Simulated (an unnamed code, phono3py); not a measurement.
## SrCl2 (Fm-3m): thermal conductivity with phono3py

Wanted: the sensitivity of κ of SrCl2 to the choices of the transport step.

Measurements to reproduce:
- thermal conductivity 2.3 W/m/K near room temperature (given in “Predicting the lattice thermal conductivity of solids by solving the Boltzmann transport equation: AFLOW - AAPL an automated, accurate and efficient framework”, 2017, arXiv:1611.05481)

Program: phono3py 4.10.0. Level of theory: DFT RPBE, scalar-relativistic, plane waves, PAW; phono3py on the unnamed code's force constants. Results are calculated unless marked as measured.

Most raw output is cut from this account.

## Step 1: The structure

It takes space group Fm-3m (No. 225, cubic). Conventional cell: a = 7.181 Å, b = 7.181 Å, c = 7.181 Å, α = 90.00°, β = 90.00°, γ = 90.00°. Sr has 8 Cl at 3.11 Å nearest. Nearest to Cl lie 4 Sr at 3.11 Å. Farther neighbours and most contacts between anions are not listed.

## Step 2: Relaxation-time solution

The base run: each mode relaxes on its own with natural isotopes, and rates are split into normal and umklapp parts.

The input, phono3py.yaml:

```yaml
phono3py:
  version: "4.10.0"
  frequency_unit_conversion_factor: 15.633302
  symmetry_tolerance: 1.00000e-05

physical_unit:
  atomic_mass: "AMU"
  length: "angstrom"

space_group:
  type: "Fm-3m"
  number: 225
  Hall_symbol: "-F 4 2 3"

primitive_matrix:
- [  1.000000000000000,  0.000000000000000,  0.000000000000000 ]
- [  0.000000000000000,  1.000000000000000,  0.000000000000000 ]
- [  0.000000000000000,  0.000000000000000,  1.000000000000000 ]

supercell_matrix:
- [   2,   0,   0 ]
- [   0,   2,   0 ]
- [   0,   0,   2 ]

# [primitive_cell block left out]
unit_cell:
  lattice:
  - [     0.000000000000000,     3.590749245100000,     3.590749245100000 ] # a
  - [     3.590749245100000,     0.000000000000000,     3.590749245100000 ] # b
  - [     3.590749245100000,     3.590749245100000,     0.000000000000000 ] # c
  points:
  - symbol: Sr # 1
    coordinates: [  0.000000000000000,  0.000000000000000,  0.000000000000000 ]
    mass: 87.620000
    reduced_to: 1
  - symbol: Cl # 2
    coordinates: [  0.250000000000000,  0.250000000000000,  0.250000000000000 ]
    mass: 35.450000
    reduced_to: 2
  - symbol: Cl # 3
    coordinates: [  0.750000000000000,  0.750000000000000,  0.750000000000000 ]
    mass: 35.450000
    reduced_to: 3

# [supercell block left out]
phonon_supercell_matrix:
- [   4,   0,   0 ]
- [   0,   4,   0 ]
- [   0,   0,   4 ]

# [phonon_primitive_cell block left out]
# [phonon_supercell block left out]
nac:
  born_effective_charge:
  - # 1 (Sr)
    - [  2.511765244403419,  0.000000000000000,  0.000000000000000 ]
    - [  0.000000000000000,  2.511765244403419,  0.000000000000000 ]
    - [  0.000000000000000,  0.000000000000000,  2.511765244403419 ]
  - # 2 (Cl)
    - [ -1.255882622201709,  0.000000000000000,  0.000000000000000 ]
    - [  0.000000000000000, -1.255882622201710,  0.000000000000000 ]
    - [  0.000000000000000,  0.000000000000000, -1.255882622201710 ]
  - # 3 (Cl)
    - [ -1.255882622201709,  0.000000000000000,  0.000000000000000 ]
    - [  0.000000000000000, -1.255882622201710,  0.000000000000000 ]
    - [  0.000000000000000,  0.000000000000000, -1.255882622201710 ]
  dielectric_constant:
    - [  2.743242495933130,  0.000000000000000,  0.000000000000000 ]
    - [  0.000000000000000,  2.743242495933130,  0.000000000000000 ]
    - [  0.000000000000000,  0.000000000000000,  2.743242495933130 ]
  unit_conversion_factor: 14.399645
```

On the command line:

```bash
$ phono3py phono3py.yaml --mesh 15 15 15 --br --isotope --nu --ts 50 100 150 200 300 400 500 600 800
```

Elapsed: 11 s, on 4 threads of Arm Neoverse V1, shared host; peak memory 0.26 GiB.

Numbers from this step:

```yaml
kappa_at_300_k: 0.9583 W/m/K
kappa_xx_yy_zz_at_300_k: 0.9583, 0.9583, 0.9583 W/m/K
normal_share_of_three_phonon_scattering_at_300_k: 0.45
```

W/m/K. Kappa, by row:

```csv
T (K),xx,yy,zz,yz,xz,xy
50,6.434,6.434,6.434,0,0,0
100,2.909,2.909,2.909,0,0,0
150,1.921,1.921,1.921,0,0,0
200,1.438,1.438,1.438,0,0,0
300,0.9583,0.9583,0.9583,0,0,0
400,0.7189,0.7189,0.7189,0,0,0
500,0.5752,0.5752,0.5752,0,0,0
600,0.4795,0.4795,0.4795,0,0,0
800,0.3597,0.3597,0.3597,0,0,0
```

The lattice thermal conductivity, xx by temperature:

```csv
temperature (K),"lattice thermal conductivity, xx (W/m/K)"
50,6.43
100,2.91
150,1.92
200,1.44
300,0.958
400,0.719
500,0.575
600,0.479
800,0.360
```

Mean scattering rate at 300 K against frequency:

```csv
frequency (THz),normal (1/ps),umklapp (1/ps)
0.13,-,-
0.39,0.0861,0.0136
0.64,0.163,0.055
0.90,0.271,0.146
1.16,0.383,0.288
1.42,0.61,0.705
1.68,0.565,0.789
1.93,0.561,0.841
2.19,0.664,0.961
2.45,0.655,0.923
2.71,0.898,1.09
2.96,1.14,1.25
3.22,1.16,1.35
3.48,1.2,1.51
3.74,0.978,1.47
3.99,1.06,1.41
4.25,1.1,1.51
4.51,1.37,1.77
4.77,1.5,1.67
5.03,1.24,2
5.28,1.57,2.21
5.54,1.63,2.47
5.80,1.99,2.14
6.06,2.3,0.875
```

The base value at 300 K is 0.958 W/(m K).

The lattice thermal conductivity, xx is 0.958 W/m/K at 300 K, going as T^-1.0 above 200 K.

## Step 3: Two programs, one set of constants

This step: DFT RPBE, scalar-relativistic, plane waves, PAW (unnamed code).

The unnamed code's figure includes its coherence part. Comparison, by row:

```csv
T (K),unnamed-code RTA (W/m/K),phono3py RTA (W/m/K),difference (%)
50,6.773,6.434,-5.01
100,3.166,2.909,-8.12
150,2.174,1.921,-11.64
200,1.69,1.438,-14.91
300,1.208,0.9583,-20.67
400,0.9642,0.7189,-25.44
500,0.8159,0.5752,-29.5
600,0.7152,0.4795,-32.96
800,0.5855,0.3597,-38.57
```

## Step 4: Without isotopes, third order supercell 2×2×2, supercell 4×4×4

Leaving out the isotope term shows how much the natural mass disorder scatters.

This step: DFT RPBE, scalar-relativistic, plane waves, PAW; phono3py on the unnamed code's force constants (phono3py 4.10.0).

phono3py.yaml is that of step 2.

On the command line:

```bash
$ phono3py phono3py.yaml --mesh 15 15 15 --br --ts 50 100 150 200 300 400 500 600 800
```

Elapsed: 8.6 s, on 4 threads; peak memory 0.26 GiB; 29 s of CPU time.

Numbers from this step:

```
κ at 300 K            : 0.962 W/m/K
κ xx, yy, zz at 300 K : 0.962, 0.962, 0.962 W/m/K
```

W/m/K. Kappa, by row:

```csv
T (K),xx,yy,zz,yz,xz,xy
50,6.543,6.543,6.543,0,0,0
100,2.935,2.935,2.935,0,0,0
150,1.933,1.933,1.933,0,0,0
200,1.445,1.445,1.445,0,0,0
300,0.962,0.962,0.962,0,0,0
400,0.7211,0.7211,0.7211,0,0,0
500,0.5768,0.5768,0.5768,0,0,0
600,0.4806,0.4806,0.4806,0,0,0
800,0.3604,0.3604,0.3604,0,0,0
```

κ at 300 K goes from 0.958 in the base run to 0.962 W/(m K).

## Step 5: Another q-mesh, third order supercell 2×2×2, supercell 4×4×4

The q-mesh of the transport sums changes, with the same scattering terms.

phono3py.yaml is that of step 4.

On the command line:

```bash
$ phono3py phono3py.yaml --mesh 3 3 3 --br --isotope --ts 100 300 600
```

Wall time 1.1 s (4 threads); peak memory 0.26 GiB.

Numbers from this step:

* κ at 300 K: 0.5176 W/m/K
* κ xx, yy, zz at 300 K: 0.5176, 0.5176, 0.5176 W/m/K

W/m/K. Kappa, by row:

```csv
T (K),xx,yy,zz,yz,xz,xy
100,1.459,1.459,1.459,0,0,0
300,0.5176,0.5176,0.5176,0,0,0
600,0.2608,0.2608,0.2608,0,0,0
```

This mesh is too coarse for the transport sums: κ at 300 K comes out at 0.518 against 0.958 W/(m K) in the base run.

## Step 6: Another q-mesh, third order supercell 2×2×2, supercell 4×4×4 (run 2)

phono3py.yaml is that of step 5.

On the command line:

```bash
$ phono3py phono3py.yaml --mesh 5 5 5 --br --isotope --ts 100 300 600
```

The job ended after 1.1 s (4 threads; peak memory 0.26 GiB).

This mesh is too coarse for the transport sums: κ at 300 K comes out at 0.721 against 0.958 W/(m K) in the base run.

## Step 7: Another q-mesh, third order supercell 2×2×2, supercell 4×4×4 (run 3)

phono3py.yaml is that of step 6.

On the command line:

```bash
$ phono3py phono3py.yaml --mesh 7 7 7 --br --isotope --ts 100 300 600
```

Elapsed: 1.3 s, on 4 threads; peak memory 0.26 GiB.

κ at 300 K goes from 0.958 in the base run to 0.850 W/(m K).

## Step 8: Another q-mesh, third order supercell 2×2×2, supercell 4×4×4 (run 4)

phono3py.yaml is that of step 7.

On the command line:

```bash
$ phono3py phono3py.yaml --mesh 11 11 11 --br --isotope --ts 100 300 600
```

The job ended after 3 s (4 threads; peak memory 0.26 GiB).

κ at 300 K goes from 0.958 in the base run to 0.905 W/(m K).

## Step 9: Another q-mesh, third order supercell 2×2×2, supercell 4×4×4 (run 5)

phono3py.yaml is that of step 8.

On the command line:

```bash
$ phono3py phono3py.yaml --mesh 13 13 13 --br --isotope --ts 100 300 600
```

Wall time 5.8 s (4 threads); peak memory 0.26 GiB.

W/m/K. Kappa, by row:

```csv
T (K),xx,yy,zz,yz,xz,xy
100,2.827,2.827,2.827,0,0,0
300,0.9301,0.9301,0.9301,0,0,0
600,0.4654,0.4654,0.4654,0,0,0
```

κ at 300 K goes from 0.958 in the base run to 0.930 W/(m K).

## Step 10: Another q-mesh, third order supercell 2×2×2, supercell 4×4×4 (run 6)

phono3py.yaml is that of step 9.

On the command line:

```bash
$ phono3py phono3py.yaml --mesh 17 17 17 --br --isotope --ts 100 300 600
```

The job ended after 21 s (4 threads; peak memory 0.26 GiB).

W/m/K. Kappa, by row:

```csv
T (K),xx,yy,zz,yz,xz,xy
100,2.928,2.928,2.928,0,0,0
300,0.9646,0.9646,0.9646,0,0,0
600,0.4827,0.4827,0.4827,0,0,0
```

κ at 300 K goes from 0.958 in the base run to 0.965 W/(m K).

## Step 11: Another q-mesh, third order supercell 2×2×2, supercell 4×4×4 (run 7)

phono3py.yaml is that of step 10.

On the command line:

```bash
$ phono3py phono3py.yaml --mesh 23 23 23 --br --isotope --ts 100 300 600
```

Wall time 1.8 min (4 threads); peak memory 0.26 GiB; 7 min of CPU time.

κ at 300 K goes from 0.958 in the base run to 1.00 W/(m K).

## Step 12: Another q-mesh, third order supercell 2×2×2, supercell 4×4×4 (run 8)

phono3py.yaml is that of step 11.

On the command line:

```bash
$ phono3py phono3py.yaml --mesh 29 29 29 --br --isotope --ts 100 300 600
```

Wall time 6.8 min (4 threads); peak memory 0.26 GiB.

κ at 300 K goes from 0.958 in the base run to 1.02 W/(m K).

## Step 13: Mesh convergence

This step: DFT RPBE, scalar-relativistic, plane waves, PAW (phono3py 4.10.0).

Series, by row:

```csv
mesh points along each axis,kappa at 100 K (W/m/K),kappa at 300 K (W/m/K),kappa at 600 K (W/m/K),seconds
3,1.459,0.5176,0.2608,1.06
5,2.184,0.7211,0.361,1.13
7,2.558,0.8501,0.4257,1.31
11,2.746,0.9052,0.4529,3.02
13,2.827,0.9301,0.4654,5.84
17,2.928,0.9646,0.4827,21.3
23,3.042,1.001,0.5009,110.1
29,3.096,1.018,0.5092,409.5
```

## Step 14: Boundary scattering, third order supercell 2×2×2, supercell 4×4×4

A boundary term v/L is added to each rate, a simple model of grains or a thin sample.

This step: DFT RPBE, scalar-relativistic, plane waves, PAW; phono3py on the unnamed code's force constants (phono3py 4.10.0).

phono3py.yaml is that of step 12.

On the command line:

```bash
$ phono3py phono3py.yaml --mesh 15 15 15 --br --isotope --boundary-mfp 0.3 --ts 50 100 150 200 300 400 500 600 800
```

Elapsed: 11 s, on 4 threads; peak memory 0.26 GiB; 39 s of CPU time.

Numbers from this step:

| Quantity | Value |
| --- | --- |
| κ at 300 K | 0.928 W/m/K |
| κ xx, yy, zz at 300 K | 0.928, 0.928, 0.928 W/m/K |

W/m/K. Kappa, by row:

```csv
T (K),xx,yy,zz,yz,xz,xy
50,4.951,4.951,4.951,0,0,0
100,2.632,2.632,2.632,0,0,0
150,1.802,1.802,1.802,0,0,0
200,1.371,1.371,1.371,0,0,0
300,0.928,0.928,0.928,0,0,0
400,0.7016,0.7016,0.7016,0,0,0
500,0.5641,0.5641,0.5641,0,0,0
600,0.4716,0.4716,0.4716,0,0,0
800,0.3552,0.3552,0.3552,0,0,0
```

κ at 300 K goes from 0.958 in the base run to 0.928 W/(m K).

## Step 15: Boundary scattering, third order supercell 2×2×2, supercell 4×4×4 (run 2)

phono3py.yaml is that of step 14.

On the command line:

```bash
$ phono3py phono3py.yaml --mesh 15 15 15 --br --isotope --boundary-mfp 1 --ts 50 100 150 200 300 400 500 600 800
```

Run time: 11 s. Hardware: 4 threads; peak memory 0.26 GiB; 39 s of CPU time.

Numbers from this step:

```
κ at 300 K            : 0.9484 W/m/K
κ xx, yy, zz at 300 K : 0.9484, 0.9484, 0.9484 W/m/K
```

κ at 300 K goes from 0.958 in the base run to 0.948 W/(m K).

## Step 16: Direct solution of the linearised equation, third order supercell 2×2×2, supercell 4×4×4

Solving the linearised equation directly keeps the heat that normal processes pass on between modes; it is dearer, so the mesh may be smaller.

phono3py.yaml is that of step 15.

On the command line:

```bash
$ phono3py phono3py.yaml --mesh 11 11 11 --lbte --isotope --ts 100 300 600
```

It took 14 s on 4 threads; peak memory 0.26 GiB; 19 s of CPU time.

This step gave:

```yaml
kappa_at_300_k: 0.9165 W/m/K
kappa_xx_yy_zz_at_300_k: 0.9165, 0.9165, 0.9165 W/m/K
```

W/m/K. Kappa, by row:

```csv
T (K),xx,yy,zz,yz,xz,xy,RTA mean
100,2.782,2.782,2.782,0,0,0,2.746
300,0.9165,0.9165,0.9165,0,0,0,0.9052
600,0.4585,0.4585,0.4585,0,0,0,0.4529
```

On this mesh the direct solution gives 0.916 W/(m K) at 300 K, against 0.905 in the relaxation-time approximation.

## Step 17: Adding coherences, third order supercell 2×2×2, supercell 4×4×4

Close branches can carry heat by tunnelling between them, which the particle picture leaves out.

phono3py.yaml is that of step 16.

On the command line:

```bash
$ phono3py phono3py.yaml --mesh 15 15 15 --br --isotope --tt smm19 --ts 50 100 150 200 300 400 500 600 800
```

It took 11 s on 4 threads; peak memory 0.26 GiB.

Numbers from this step:

```yaml
kappa_at_300_k: 1.198 W/m/K
kappa_xx_yy_zz_at_300_k: 1.198, 1.198, 1.198 W/m/K
```

W/m/K. Kappa, by row:

```csv
T (K),xx,yy,zz,yz,xz,xy,intra mean,inter mean
50,6.648,6.648,6.648,0,0,0,6.434,0.2139
100,3.122,3.122,3.122,0,0,0,2.909,0.2124
150,2.147,2.147,2.147,0,0,0,1.921,0.2267
200,1.672,1.672,1.672,0,0,0,1.438,0.2342
300,1.198,1.198,1.198,0,0,0,0.9583,0.2399
400,0.9593,0.9593,0.9593,0,0,0,0.7189,0.2404
500,0.814,0.814,0.814,0,0,0,0.5752,0.2387
600,0.7155,0.7155,0.7155,0,0,0,0.4795,0.236
800,0.5888,0.5888,0.5888,0,0,0,0.3597,0.2291
```

κ at 300 K goes from 0.958 in the base run to 1.20 W/(m K).

## Step 18: Gaussian smearing, third order supercell 2×2×2, supercell 4×4×4

A Gaussian replaces the tetrahedron method for energy conservation; its width must match the mesh.

phono3py.yaml is that of step 17.

On the command line:

```bash
$ phono3py phono3py.yaml --mesh 15 15 15 --br --isotope --sigma 0.05 --ts 100 300 600
```

The job ended after 7.2 s (4 threads; peak memory 0.26 GiB).

Numbers from this step:

* κ at 300 K: 0.9554 W/m/K
* κ xx, yy, zz at 300 K: 0.9554, 0.9554, 0.9554 W/m/K

W/m/K. Kappa, by row:

```csv
T (K),xx,yy,zz,yz,xz,xy
100,2.895,2.895,2.895,0,0,0
300,0.9554,0.9554,0.9554,0,0,0
600,0.4781,0.4781,0.4781,0,0,0
```

With a width of 0.05 THz κ at 300 K is 0.955 W/(m K), -0.3 % from the tetrahedron value.

## Step 19: Gaussian smearing, third order supercell 2×2×2, supercell 4×4×4 (run 2)

phono3py.yaml is that of step 18.

On the command line:

```bash
$ phono3py phono3py.yaml --mesh 15 15 15 --br --isotope --sigma 0.2 --ts 100 300 600
```

Wall time 7 s (4 threads); peak memory 0.26 GiB; 23 s of CPU time.

Numbers from this step:

```
κ at 300 K            : 0.9443 W/m/K
κ xx, yy, zz at 300 K : 0.9443, 0.9443, 0.9443 W/m/K
```

W/m/K. Kappa, by row:

```csv
T (K),xx,yy,zz,yz,xz,xy
100,2.863,2.863,2.863,0,0,0
300,0.9443,0.9443,0.9443,0,0,0
600,0.4725,0.4725,0.4725,0,0,0
```

With a width of 0.2 THz κ at 300 K is 0.944 W/(m K), -1.5 % from the tetrahedron value.

## Step 20: Two-phonon phase space, third order supercell 2×2×2, supercell 4×4×4

The two-phonon density of states counts the channels open to a mode, without matrix elements.

phono3py.yaml is that of step 19.

On the command line:

```bash
$ phono3py phono3py.yaml --mesh 17 17 17 --jdos --gp 0 --num-freq-points 80
```

Elapsed: 1.3 s, on 4 threads; peak memory 0.26 GiB.

Joint density of states at Gamma against frequency; read off at these points:

```csv
frequency (THz),absorption class (1/THz),decay class (1/THz)
0.00,0,0
0.47,24.9,0.0137
0.79,23.3,0.0592
0.94,31.5,0.105
1.26,27.9,0.171
1.73,18.5,0.327
1.89,22.7,0.392
2.20,19.4,0.545
2.52,12.6,0.799
2.99,12.4,1.36
3.15,14.7,1.71
3.46,8.13,3.81
3.93,3.93,6.54
4.25,2.08,8.20
4.72,0.709,11.5
5.19,0.359,11.7
5.50,0.201,13.1
5.98,0,14.2
6.45,0,16.0
6.92,0,15.8
7.23,0,18.6
7.71,0,15.6
8.18,0,12.1
8.49,0,9.82
8.96,0,6.18
9.44,0,6.25
9.91,0,4.63
10.22,0,3.29
10.69,0,6.07
11.17,0,0.898
11.64,0,0.358
11.95,0,0.189
12.42,0,0
```

The most distinct maxima of the joint density of states at Gamma (absorption class) lie at 0.94 and 1.89 THz, the highest at 0.94 THz.

## Step 21: Without the dipole term, third order supercell 2×2×2, supercell 4×4×4

Dropping the dipole term tests how much its part of the interpolation matters for κ.

phono3py.yaml is that of step 20.

On the command line:

```bash
$ phono3py phono3py.yaml --mesh 15 15 15 --br --isotope --nonac --ts 100 300 600
```

Run time: 11 s. Hardware: 4 threads; peak memory 0.26 GiB; 39 s of CPU time.

This step gave:

| Item | Value |
| --- | --- |
| κ at 300 K | 0.9517 W/m/K |
| κ xx, yy, zz at 300 K | 0.9517, 0.9517, 0.9517 W/m/K |

W/m/K. Kappa, by row:

```csv
T (K),xx,yy,zz,yz,xz,xy
100,2.86,2.86,2.86,0,0,0
300,0.9517,0.9517,0.9517,0,0,0
600,0.4768,0.4768,0.4768,0,0,0
```

κ at 300 K goes from 0.958 to 0.952 W/(m K). Only the interpolation between the solved wavevectors changes, and the fewer these are, the more it matters.

## Step 22: A changed mass, third order supercell 2×2×2, supercell 4×4×4

Changing one mass at fixed force constants separates the effect of mass from that of bonding.

phono3py.yaml is that of step 21.

On the command line:

```bash
$ phono3py phono3py.yaml --mesh 15 15 15 --br --mass 87.620 17.725 17.725 --ts 100 300 600
```

It took 8.8 s on 4 threads; peak memory 0.26 GiB; 30 s of CPU time.

Numbers from this step:

| Quantity | Value |
| --- | --- |
| κ at 300 K | 1.094 W/m/K |
| κ xx, yy, zz at 300 K | 1.094, 1.094, 1.094 W/m/K |

W/m/K. Kappa, by row:

```csv
T (K),xx,yy,zz,yz,xz,xy
100,3.261,3.261,3.261,0,0,0
300,1.094,1.094,1.094,0,0,0
600,0.5494,0.5494,0.5494,0,0,0
```

Without isotope scattering in either run, κ at 300 K goes from 0.962 to 1.09 W/(m K).

## Step 23: Mass disorder, third order supercell 2×2×2, supercell 4×4×4

A typed mass variance takes the place of the natural one on the sites of one element, as a model of more or less disorder.

phono3py.yaml is that of step 22.

On the command line:

```bash
$ phono3py phono3py.yaml --mesh 15 15 15 --br --isotope --mv 0.1 0.0005827 0.0005827 --ts 50 100 150 200 300 400 500 600 800
```

Wall time 11 s (4 threads); peak memory 0.26 GiB; 39 s of CPU time.

This step gave:

```
κ at 300 K            : 0.7212 W/m/K
κ xx, yy, zz at 300 K : 0.7212, 0.7212, 0.7212 W/m/K
```

W/m/K. Kappa, by row:

```csv
T (K),xx,yy,zz,yz,xz,xy
50,2.542,2.542,2.542,0,0,0
100,1.654,1.654,1.654,0,0,0
150,1.241,1.241,1.241,0,0,0
200,0.9976,0.9976,0.9976,0,0,0
300,0.7212,0.7212,0.7212,0,0,0
400,0.5676,0.5676,0.5676,0,0,0
500,0.4692,0.4692,0.4692,0,0,0
600,0.4006,0.4006,0.4006,0,0,0
800,0.3107,0.3107,0.3107,0,0,0
```

κ at 300 K goes from 0.958 in the base run to 0.721 W/(m K).

## Step 24: A faulty attempt, third order supercell 2×2×2, supercell 4×4×4

This input was changed on purpose, to see how the program answers.

phono3py.yaml is that of step 23.

On the command line:

```bash
$ phono3py phono3py.yaml --mesh 7 7 7 --br --boundary-mfp 0.0001 --ts 300
```

Wall time 1.2 s (4 threads); peak memory 0.26 GiB.

The run finished. A setting was moved off its sound value on purpose, so it serves as a test and not as the result.

The fault put into the input: a boundary length far too short, shorter than a bond, with which κ at 300 K comes out at 0.0515 W/(m K).

## Step 25: What came out

- κ at 300 K, RTA, natural isotopes, mesh 15×15×15: 0.958 W/m/K
- κ at 300 K, RTA, pure, mesh 15×15×15: 0.962 W/m/K
- κ at 300 K, LBTE, mesh 11×11×11: 0.916 W/m/K
- κ at 300 K, with coherences, mesh 15×15×15: 1.20 W/m/K
- κ at 300 K, no dipole term, mesh 15×15×15: 0.952 W/m/K

In words: On these constants κ of SrCl2 at 300 K is 0.958 W/(m K) in the base run, by relaxation time; smearing and coherences move that between 0.944 and 1.20. The full solution gives 0.916 W/(m K) (phono3py, mesh 11×11×11). On the same constants and mesh the unnamed code's figure, which includes its coherence part, and phono3py's, which doesn't, differ by up to 39 %; with phono3py's own coherence part added, which is defined differently, the largest difference is 1.8 %. The last step of the mesh series (23 to 29) moves κ at 300 K by +1.7 %, while the coarsest mesh gives 51 % of the densest value. Normal processes make 45 % of the three-phonon scattering at 300 K, weighting modes by their heat capacity. A boundary length of 0.3 µm leaves 97 % of κ at 300 K. A boundary length of 1 µm leaves 99 % of κ at 300 K. Scaling the mass of Cl by 0.5 at fixed force constants, a model exercise, multiplies the isotope-free κ by 1.14. A mass variance of 0.1 on the Sr sites leaves 75 % of the base value. A measured thermal conductivity near room temperature is 2.3 W/m/K (arXiv:1611.05481); the calculated 0.916 W/m/K differs by -60 %. The relaxed cell is 9 % larger in volume than the database cell, which softens most phonons and usually lowers κ; no run here tested that. Missing scattering can't explain a value that is too low; the supercell, the cutoff, the meshes, the functional and the use of 0 K frequencies can. The cell of these runs is 9 % larger in volume than the database cell; frequencies and all that rests on them shift with it.

[Logs are printed without paths, hosts, clocks, repeated set-up lines and the standing remarks that a program may print on its own settings, such as how far it seeks lower states.]

[Hosts, paths, dates, database ids (printed as entryN), source tags and the programs' standing remarks are cut or masked in the printed files.]

[A step with changed settings may run another functional than the one named; its input shows which.]

[Pressures of single members of a volume series are the stress at the run's cutoff; with an incomplete basis they can lie off −dE/dV of the same runs, and they are not shown converged.]
